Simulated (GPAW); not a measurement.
## Optical spectrum of ZnS (Wurtzite-2H), level by level

How far do the settings move the optical read-outs of ZnS (Wurtzite-2H)? The cell comes from an older database entry, whose edges can differ from later determinations, mostly by under a per cent.

Method: DFT, PBE, plane-wave PAW (GPAW data sets), scalar-relativistic, RPA, optical limit, in GPAW 26.7.0.

The database entry behind the starting cell differs from later determinations by our own check (about 0.4 % short), so it need not match the best structure at ambient conditions.

### Step 1. The structure

Symmetry: P6_3mc, No. 186, hexagonal system. The conventional cell has a = 3.811 Å, b = 3.811 Å, c = 6.234 Å, α = 90.00°, β = 90.00°, γ = 120.00°. Nearest to Zn lie 4 S at 2.31 to 2.40 Å. S has 4 Zn at 2.31 to 2.40 Å nearest. Farther neighbours and most contacts between anions are not listed.

Coordinates:

```cif
data_structure
_symmetry_space_group_name_H-M 'P 1'
_symmetry_Int_Tables_number 1
_cell_length_a 3.8110
_cell_length_b 3.8110
_cell_length_c 6.2340
_cell_angle_alpha 90.000
_cell_angle_beta 90.000
_cell_angle_gamma 120.000
_cell_volume 78.41
loop_
_atom_site_label
_atom_site_type_symbol
_atom_site_fract_x
_atom_site_fract_y
_atom_site_fract_z
_atom_site_occupancy
Zn1 Zn 0.66667 0.33333 0.50000 1
Zn2 Zn 0.33333 0.66667 0.00000 1
S3 S 0.66667 0.33333 0.88500 1
S4 S 0.33333 0.66667 0.38500 1
```

### Step 2. Bands for the response

The response needs many more empty bands than the density does.

This step: DFT, PBE, plane-wave PAW (GPAW data sets), scalar-relativistic, bands at fixed density (GPAW 26.7.0).

Input file nscf.py:

```python
from ase.dft.bandgap import bandgap
from gpaw import GPAW, FermiDirac

calc = GPAW('gs.gpw').fixed_density(kpts={'size': (12, 12, 6), 'gamma': True}, nbands=67, convergence={'bands': 61},
                                    occupations=FermiDirac(0.001), txt='nscf.txt')
print('gap (eV)', bandgap(calc, output=None)[0])
print('direct gap (eV)', bandgap(calc, direct=True, output=None)[0])
print('top band over the Fermi level (eV)', min(calc.get_eigenvalues(kpt=k)[60] for k in range(len(calc.get_ibz_k_points()))) - calc.get_fermi_level())
calc.write('full.gpw', mode='all')
```

Command:

```console
> OMP_NUM_THREADS=1 python nscf.py
```

Numbers of over 12 decimals in the logs are rounded to 6 here.

The program printed:

```text
Diagonalizing LCAO Hamiltonian
Converting LCAO to pw mode
convergence criteria:
- Maximum integral of absolute [eigenst]ate change: 4e-08 eV^2 / valence electron
maximum number of iterations: 150

SCF iterations
|iter     |      energy | eigst |  dens |
|iter:   1||             | +4.00 |       |
|iter:   2||             | +2.76 |       |
|iter:   3||             | +1.97 |       |
[...]
|iter:  18||             | -7.05 |       |
|iter:  19||             | -7.30 |       |
|iter:  20||             | -7.55c|       |
SCF steps: 20
  __  _  _
 | _ |_)|_||  |
 |__||  | ||/\| - 26.7.0

Versions:
  Python: 3.12.14
  ASE:    3.29.0
  Numpy:  2.5.5
  Scipy:  1.18.1
  Libxc:  7.0.0

Input parameters:
  mode=PW(ecut=550.0),
  convergence={'bands': 61},
  gpts=array([21, 21, 35]),
  kpts=MonkhorstPack(size=(12, 12, 6), gamma=True),
  maxiter=150,
  nbands=67,
  occupations=Occupations(name='fermi-dirac', width=0.001, fixmagmom=False),
  parallel={},
  xc=XC(name='PBE')

--- standard output ---
gap (eV) 2.243011
direct gap (eV) 2.243011
top band over the Fermi level (eV) 30.939123
```

Elapsed: 8.9 min, on 1 thread of Arm Neoverse V1, shared host; peak memory 0.46 GiB.

Numbers from this step:

* gap on the k-mesh: 2.243 eV
* direct gap on the mesh: 2.243 eV

### Step 3. Dielectric function, RPA

Local fields let the induced charge screen the field inside the cell, which as a rule lowers ε, most along directions where the density is uneven.

This step: DFT, PBE, plane-wave PAW (GPAW data sets), scalar-relativistic, RPA, optical limit (GPAW 26.7.0).

Input file df.py:

```python
from gpaw.response.df import DielectricFunction

df = DielectricFunction('full.gpw', frequencies={'type': 'nonlinear', 'domega0': 0.03, 'omega2': 8},
                        ecut=70,
                        eta=0.12,
                        nbands=61,
                        txt='df.txt')
for direction in ['x', 'z']:
    df.get_dielectric_function(xc='RPA', direction=direction, filename=f'df_{direction}.csv')
```

Command:

```console
> OMP_NUM_THREADS=1 python df.py
```

The program printed:

```text
Using integrator: PointIntegrator
NonLinearFrequencyDescriptor(from 0.000 to 48.339 eV, 461 points)
Nonperiodic BCs:  [False False False]
Using integrator: PointIntegrator
NonLinearFrequencyDescriptor(from 0.000 to 48.339 eV, 461 points)
Nonperiodic BCs:  [False False False]

Calculating chi0 body with:
    Ground state adapter containing:
    Number of spins: 1
    Number of kpoints: 864
    Number of irreducible kpoints: 100
    Number of completely occupied states: 18
    Number of partially occupied states: 18

    Linear response parametrization:
    q_c: [0.0, 0.0, 0.0]
[...]
Calculating chi0 optical extensions with:
    Ground state adapter containing:
    Number of spins: 1
    Number of kpoints: 864
    Number of irreducible kpoints: 100
    Number of completely occupied states: 18
    Number of partially occupied states: 18

    Linear response parametrization:
    Number of frequency points: 461
    Planewave cutoff: 70.0
    Number of bands: 61
    Number of planewaves: 99
    Broadening (eta): 0.12
Integrating chi0 head and wings.

Symmetries of q_c:
    Direct symmetries (Uq -> q): 6
    Indirect symmetries (TUq -> q): 6
In total 12 allowed symmetries.

100 groups of equivalent kpoints. 88.425926% reduction.

Integral kind: spectral function wings
```

The job ended after 66 s (1 thread; peak memory 0.47 GiB).

Numbers from this step:

* electronic dielectric constant ε∞, mean over x, y and z (by symmetry where fewer were run): 5.514
* main peak of Im epsilon, first axis: 5.279 eV

The Im ε has structure finer than the step of the table below, so its rows give means over 0.5 eV, whole bins alone (the curve runs from 0 to 14.0 eV). Peaks (eV: height): E ∥ x 5.27: 9.75, 5.82: 9.52; E ∥ z 5.27: 11.4, 6.93: 7.53.

Values under the direct gap are tails of Lorentzian lines. The Im ε by photon energy; means over each step:

| photon energy (eV) | E ∥ x | E ∥ z |
| --- | --- | --- |
| 0.5 | 0.0181 | 0.0194 |
| 1.0 | 0.0400 | 0.0431 |
| 1.5 | 0.0749 | 0.0825 |
| 2.0 | 0.230 | 0.274 |
| 2.5 | 0.586 | 0.864 |
| 3.0 | 1.18 | 0.991 |
| 3.5 | 1.54 | 1.81 |
| 4.0 | 2.75 | 2.38 |
| 4.5 | 4.80 | 5.02 |
| 5.0 | 6.72 | 8.74 |
| 5.5 | 8.35 | 9.41 |
| 6.0 | 7.95 | 7.03 |
| 6.5 | 7.10 | 5.74 |
| 7.0 | 6.92 | 7.05 |
| 7.5 | 5.97 | 5.75 |
| 8.0 | 4.96 | 4.54 |
| 8.5 | 4.68 | 4.49 |
| 9.0 | 3.77 | 3.65 |
| 9.5 | 3.00 | 2.87 |
| 10.0 | 3.10 | 2.81 |
| 10.5 | 2.80 | 2.79 |
| 11.0 | 2.33 | 2.20 |
| 11.5 | 2.02 | 1.87 |
| 12.0 | 1.63 | 1.54 |
| 12.5 | 1.40 | 1.44 |
| 13.0 | 1.25 | 1.11 |
| 13.5 | 1.08 | 1.04 |

### Step 4. Scissors of 2 eV

A scissors shift moves all empty bands up rigidly, as a cheap stand-in for the quasiparticle correction.

df.py, as its differences from that of step 3:

```diff
@@ -6,2 +6,3 @@
                         nbands=61,
+                        eshift=2,
                         txt='df.txt')
```

Command:

```console
> OMP_NUM_THREADS=1 python df.py
```

The program printed:

```text
Using integrator: PointIntegrator
NonLinearFrequencyDescriptor(from 0.000 to 48.339 eV, 461 points)
Nonperiodic BCs:  [False False False]
Using integrator: PointIntegrator
NonLinearFrequencyDescriptor(from 0.000 to 48.339 eV, 461 points)
Nonperiodic BCs:  [False False False]

Calculating chi0 body with:
    Ground state adapter containing:
    Number of spins: 1
    Number of kpoints: 864
    Number of irreducible kpoints: 100
    Number of completely occupied states: 18
    Number of partially occupied states: 18

    Linear response parametrization:
    q_c: [0.0, 0.0, 0.0]
[...]
Calculating chi0 optical extensions with:
    Ground state adapter containing:
    Number of spins: 1
    Number of kpoints: 864
    Number of irreducible kpoints: 100
    Number of completely occupied states: 18
    Number of partially occupied states: 18

    Linear response parametrization:
    Number of frequency points: 461
    Planewave cutoff: 70.0
    Number of bands: 61
    Number of planewaves: 99
    Broadening (eta): 0.12
Integrating chi0 head and wings.

Symmetries of q_c:
    Direct symmetries (Uq -> q): 6
    Indirect symmetries (TUq -> q): 6
In total 12 allowed symmetries.

100 groups of equivalent kpoints. 88.425926% reduction.

Integral kind: spectral function wings
```

The job ended after 66 s (1 thread; peak memory 0.47 GiB).

Read-outs, printed or worked out from the files:

- electronic dielectric constant ε∞, mean over x, y and z (by symmetry where fewer were run): 4.443
- main peak of Im epsilon, first axis: 7.279 eV

The Im ε, E ∥ x has structure finer than the step of the table below, so its rows give means over 0.5 eV, whole bins alone (the curve runs from 0 to 14.0 eV). Peaks (eV: height): base run 5.27: 9.75, 5.82: 9.52; scissors of 2 eV 7.27: 9.78, 7.85: 9.49.

The runs together, line E ∥ x. Table of Im ε, E ∥ x by photon energy; means over each step:

| photon energy (eV) | base run | scissors of 2 eV |
| --- | --- | --- |
| 0.5 | 0.0181 | 0.00634 |
| 1.0 | 0.0400 | 0.0131 |
| 1.5 | 0.0749 | 0.0207 |
| 2.0 | 0.230 | 0.0299 |
| 2.5 | 0.586 | 0.0420 |
| 3.0 | 1.18 | 0.0596 |
| 3.5 | 1.54 | 0.0912 |
| 4.0 | 2.75 | 0.244 |
| 4.5 | 4.80 | 0.599 |
| 5.0 | 6.72 | 1.19 |
| 5.5 | 8.35 | 1.56 |
| 6.0 | 7.95 | 2.77 |
| 6.5 | 7.10 | 4.82 |
| 7.0 | 6.92 | 6.76 |
| 7.5 | 5.97 | 8.40 |
| 8.0 | 4.96 | 8.00 |
| 8.5 | 4.68 | 7.13 |
| 9.0 | 3.77 | 6.97 |
| 9.5 | 3.00 | 6.02 |
| 10.0 | 3.10 | 5.02 |
| 10.5 | 2.80 | 4.74 |
| 11.0 | 2.33 | 3.84 |
| 11.5 | 2.02 | 3.06 |
| 12.0 | 1.63 | 3.15 |
| 12.5 | 1.40 | 2.86 |
| 13.0 | 1.25 | 2.38 |
| 13.5 | 1.08 | 2.07 |

ε∞ goes from 5.51 to 4.44 and the main peak goes from 5.28 to 7.28 eV, at about the same cost with the bands' step included (this step alone took 66 s, against 66 s).

### Step 5. Scissors of 3 eV

The gap is opened by hand; the transitions move up and the static response falls.

df.py, as its differences from that of step 4:

```diff
@@ -6,3 +6,3 @@
                         nbands=61,
-                        eshift=2,
+                        eshift=3,
                         txt='df.txt')
```

Command:

```console
> OMP_NUM_THREADS=1 python df.py
```

The program printed:

```text
Using integrator: PointIntegrator
NonLinearFrequencyDescriptor(from 0.000 to 48.339 eV, 461 points)
Nonperiodic BCs:  [False False False]
Using integrator: PointIntegrator
NonLinearFrequencyDescriptor(from 0.000 to 48.339 eV, 461 points)
Nonperiodic BCs:  [False False False]

Calculating chi0 body with:
    Ground state adapter containing:
    Number of spins: 1
    Number of kpoints: 864
    Number of irreducible kpoints: 100
    Number of completely occupied states: 18
    Number of partially occupied states: 18

    Linear response parametrization:
    q_c: [0.0, 0.0, 0.0]
[...]
Calculating chi0 optical extensions with:
    Ground state adapter containing:
    Number of spins: 1
    Number of kpoints: 864
    Number of irreducible kpoints: 100
    Number of completely occupied states: 18
    Number of partially occupied states: 18

    Linear response parametrization:
    Number of frequency points: 461
    Planewave cutoff: 70.0
    Number of bands: 61
    Number of planewaves: 99
    Broadening (eta): 0.12
Integrating chi0 head and wings.

Symmetries of q_c:
    Direct symmetries (Uq -> q): 6
    Indirect symmetries (TUq -> q): 6
In total 12 allowed symmetries.

100 groups of equivalent kpoints. 88.425926% reduction.

Integral kind: spectral function wings
```

Elapsed: 65 s, on 1 thread; peak memory 0.47 GiB.

Read-outs, printed or worked out from the files:

| Quantity | Value |
| --- | --- |
| electronic dielectric constant ε∞, mean over x, y and z (by symmetry where fewer were run) | 4.093 |
| main peak of Im epsilon, first axis | 8.280 eV |

The Im ε, E ∥ x has structure finer than the step of the table below, so its rows give means over 0.5 eV, whole bins alone (the curve runs from 0 to 14.0 eV). Peaks (eV: height): base run 5.27: 9.75, 5.82: 9.52; scissors of 3 eV 8.27: 9.79, 8.83: 9.53.

The runs together, line E ∥ x. Table of Im ε, E ∥ x by photon energy; means over each step:

| photon energy (eV) | base run | scissors of 3 eV |
| --- | --- | --- |
| 0.5 | 0.0181 | 0.00432 |
| 1.0 | 0.0400 | 0.00884 |
| 1.5 | 0.0749 | 0.0138 |
| 2.0 | 0.230 | 0.0194 |
| 2.5 | 0.586 | 0.0262 |
| 3.0 | 1.18 | 0.0347 |
| 3.5 | 1.54 | 0.0462 |
| 4.0 | 2.75 | 0.0633 |
| 4.5 | 4.80 | 0.0945 |
| 5.0 | 6.72 | 0.247 |
| 5.5 | 8.35 | 0.602 |
| 6.0 | 7.95 | 1.19 |
| 6.5 | 7.10 | 1.57 |
| 7.0 | 6.92 | 2.78 |
| 7.5 | 5.97 | 4.82 |
| 8.0 | 4.96 | 6.77 |
| 8.5 | 4.68 | 8.42 |
| 9.0 | 3.77 | 8.02 |
| 9.5 | 3.00 | 7.15 |
| 10.0 | 3.10 | 6.98 |
| 10.5 | 2.80 | 6.04 |
| 11.0 | 2.33 | 5.04 |
| 11.5 | 2.02 | 4.76 |
| 12.0 | 1.63 | 3.86 |
| 12.5 | 1.40 | 3.08 |
| 13.0 | 1.25 | 3.18 |
| 13.5 | 1.08 | 2.88 |

ε∞ goes from 5.51 to 4.09 and the main peak goes from 5.28 to 8.28 eV, at about the same cost with the bands' step included (this step alone took 65 s, against 66 s).

### Step 6. ALDA kernel

ALDA on top of RPA lets exchange and correlation respond too.

This step: DFT, PBE, plane-wave PAW (GPAW data sets), scalar-relativistic, linear-response TDDFT with the ALDA kernel, optical limit (GPAW 26.7.0).

Input file df.py:

```python
from gpaw.response.df import DielectricFunction

df = DielectricFunction('full.gpw', frequencies={'type': 'nonlinear', 'domega0': 0.03, 'omega2': 8},
                        ecut=70,
                        eta=0.12,
                        nbands=61,
                        txt='df.txt')
for direction in ['x', 'z']:
    df.get_dielectric_function(xc='ALDA', direction=direction, filename=f'df_{direction}.csv')
```

Command:

```console
> OMP_NUM_THREADS=1 python df.py
```

The program printed:

```text
Using integrator: PointIntegrator
NonLinearFrequencyDescriptor(from 0.000 to 48.339 eV, 461 points)
Nonperiodic BCs:  [False False False]
Using integrator: PointIntegrator
NonLinearFrequencyDescriptor(from 0.000 to 48.339 eV, 461 points)
Nonperiodic BCs:  [False False False]

Calculating chi0 body with:
    Ground state adapter containing:
    Number of spins: 1
    Number of kpoints: 864
    Number of irreducible kpoints: 100
    Number of completely occupied states: 18
    Number of partially occupied states: 18

    Linear response parametrization:
    q_c: [0.0, 0.0, 0.0]
[...]
Calculating chi0 optical extensions with:
    Ground state adapter containing:
    Number of spins: 1
    Number of kpoints: 864
    Number of irreducible kpoints: 100
    Number of completely occupied states: 18
    Number of partially occupied states: 18

    Linear response parametrization:
    Number of frequency points: 461
    Planewave cutoff: 70.0
    Number of bands: 61
    Number of planewaves: 99
    Broadening (eta): 0.12
Integrating chi0 head and wings.

Symmetries of q_c:
    Direct symmetries (Uq -> q): 6
    Indirect symmetries (TUq -> q): 6
In total 12 allowed symmetries.

100 groups of equivalent kpoints. 88.425926% reduction.

Integral kind: spectral function wings
```

Wall time 76 s (1 thread); peak memory 1 GiB.

This step gave:

```
electronic dielectric constant ε∞, mean over x, y and z (by symmetry where fewer were run) : 5.784
main peak of Im epsilon, first axis                                                        : 5.262 eV
```

The Im ε, E ∥ x has structure finer than the step of the table below, so its rows give means over 0.5 eV, whole bins alone (the curve runs from 0 to 14.0 eV). Peaks (eV: height): base run 5.27: 9.75, 5.82: 9.52; ALDA kernel 5.27: 10.6, 5.82: 10.1.

The runs together, line E ∥ x. Table of Im ε, E ∥ x by photon energy; means over each step:

| photon energy (eV) | base run | ALDA kernel |
| --- | --- | --- |
| 0.5 | 0.0181 | 0.0198 |
| 1.0 | 0.0400 | 0.0437 |
| 1.5 | 0.0749 | 0.0817 |
| 2.0 | 0.230 | 0.248 |
| 2.5 | 0.586 | 0.638 |
| 3.0 | 1.18 | 1.30 |
| 3.5 | 1.54 | 1.74 |
| 4.0 | 2.75 | 3.15 |
| 4.5 | 4.80 | 5.52 |
| 5.0 | 6.72 | 7.66 |
| 5.5 | 8.35 | 8.97 |
| 6.0 | 7.95 | 8.24 |
| 6.5 | 7.10 | 7.38 |
| 7.0 | 6.92 | 7.17 |
| 7.5 | 5.97 | 6.10 |
| 8.0 | 4.96 | 5.09 |
| 8.5 | 4.68 | 4.79 |
| 9.0 | 3.77 | 3.77 |
| 9.5 | 3.00 | 3.07 |
| 10.0 | 3.10 | 3.23 |
| 10.5 | 2.80 | 2.86 |
| 11.0 | 2.33 | 2.27 |
| 11.5 | 2.02 | 1.95 |
| 12.0 | 1.63 | 1.56 |
| 12.5 | 1.40 | 1.34 |
| 13.0 | 1.25 | 1.21 |
| 13.5 | 1.08 | 1.03 |

ε∞ goes from 5.51 to 5.78 and the main peak goes from 5.28 to 5.26 eV, at about the same cost with the bands' step included (this step alone took 76 s, against 66 s).

(Part 1 of 2 ends here.)

[Machine, clock and banner lines and Python warnings are left out of the logs.]

[Logs are printed without paths, hosts, clocks, repeated set-up lines and the standing remarks that a program may print on its own settings, such as how far it seeks lower states.]

[Hosts, paths, dates, database ids (printed as entryN), source tags and the programs' standing remarks are cut or masked in the printed files.]
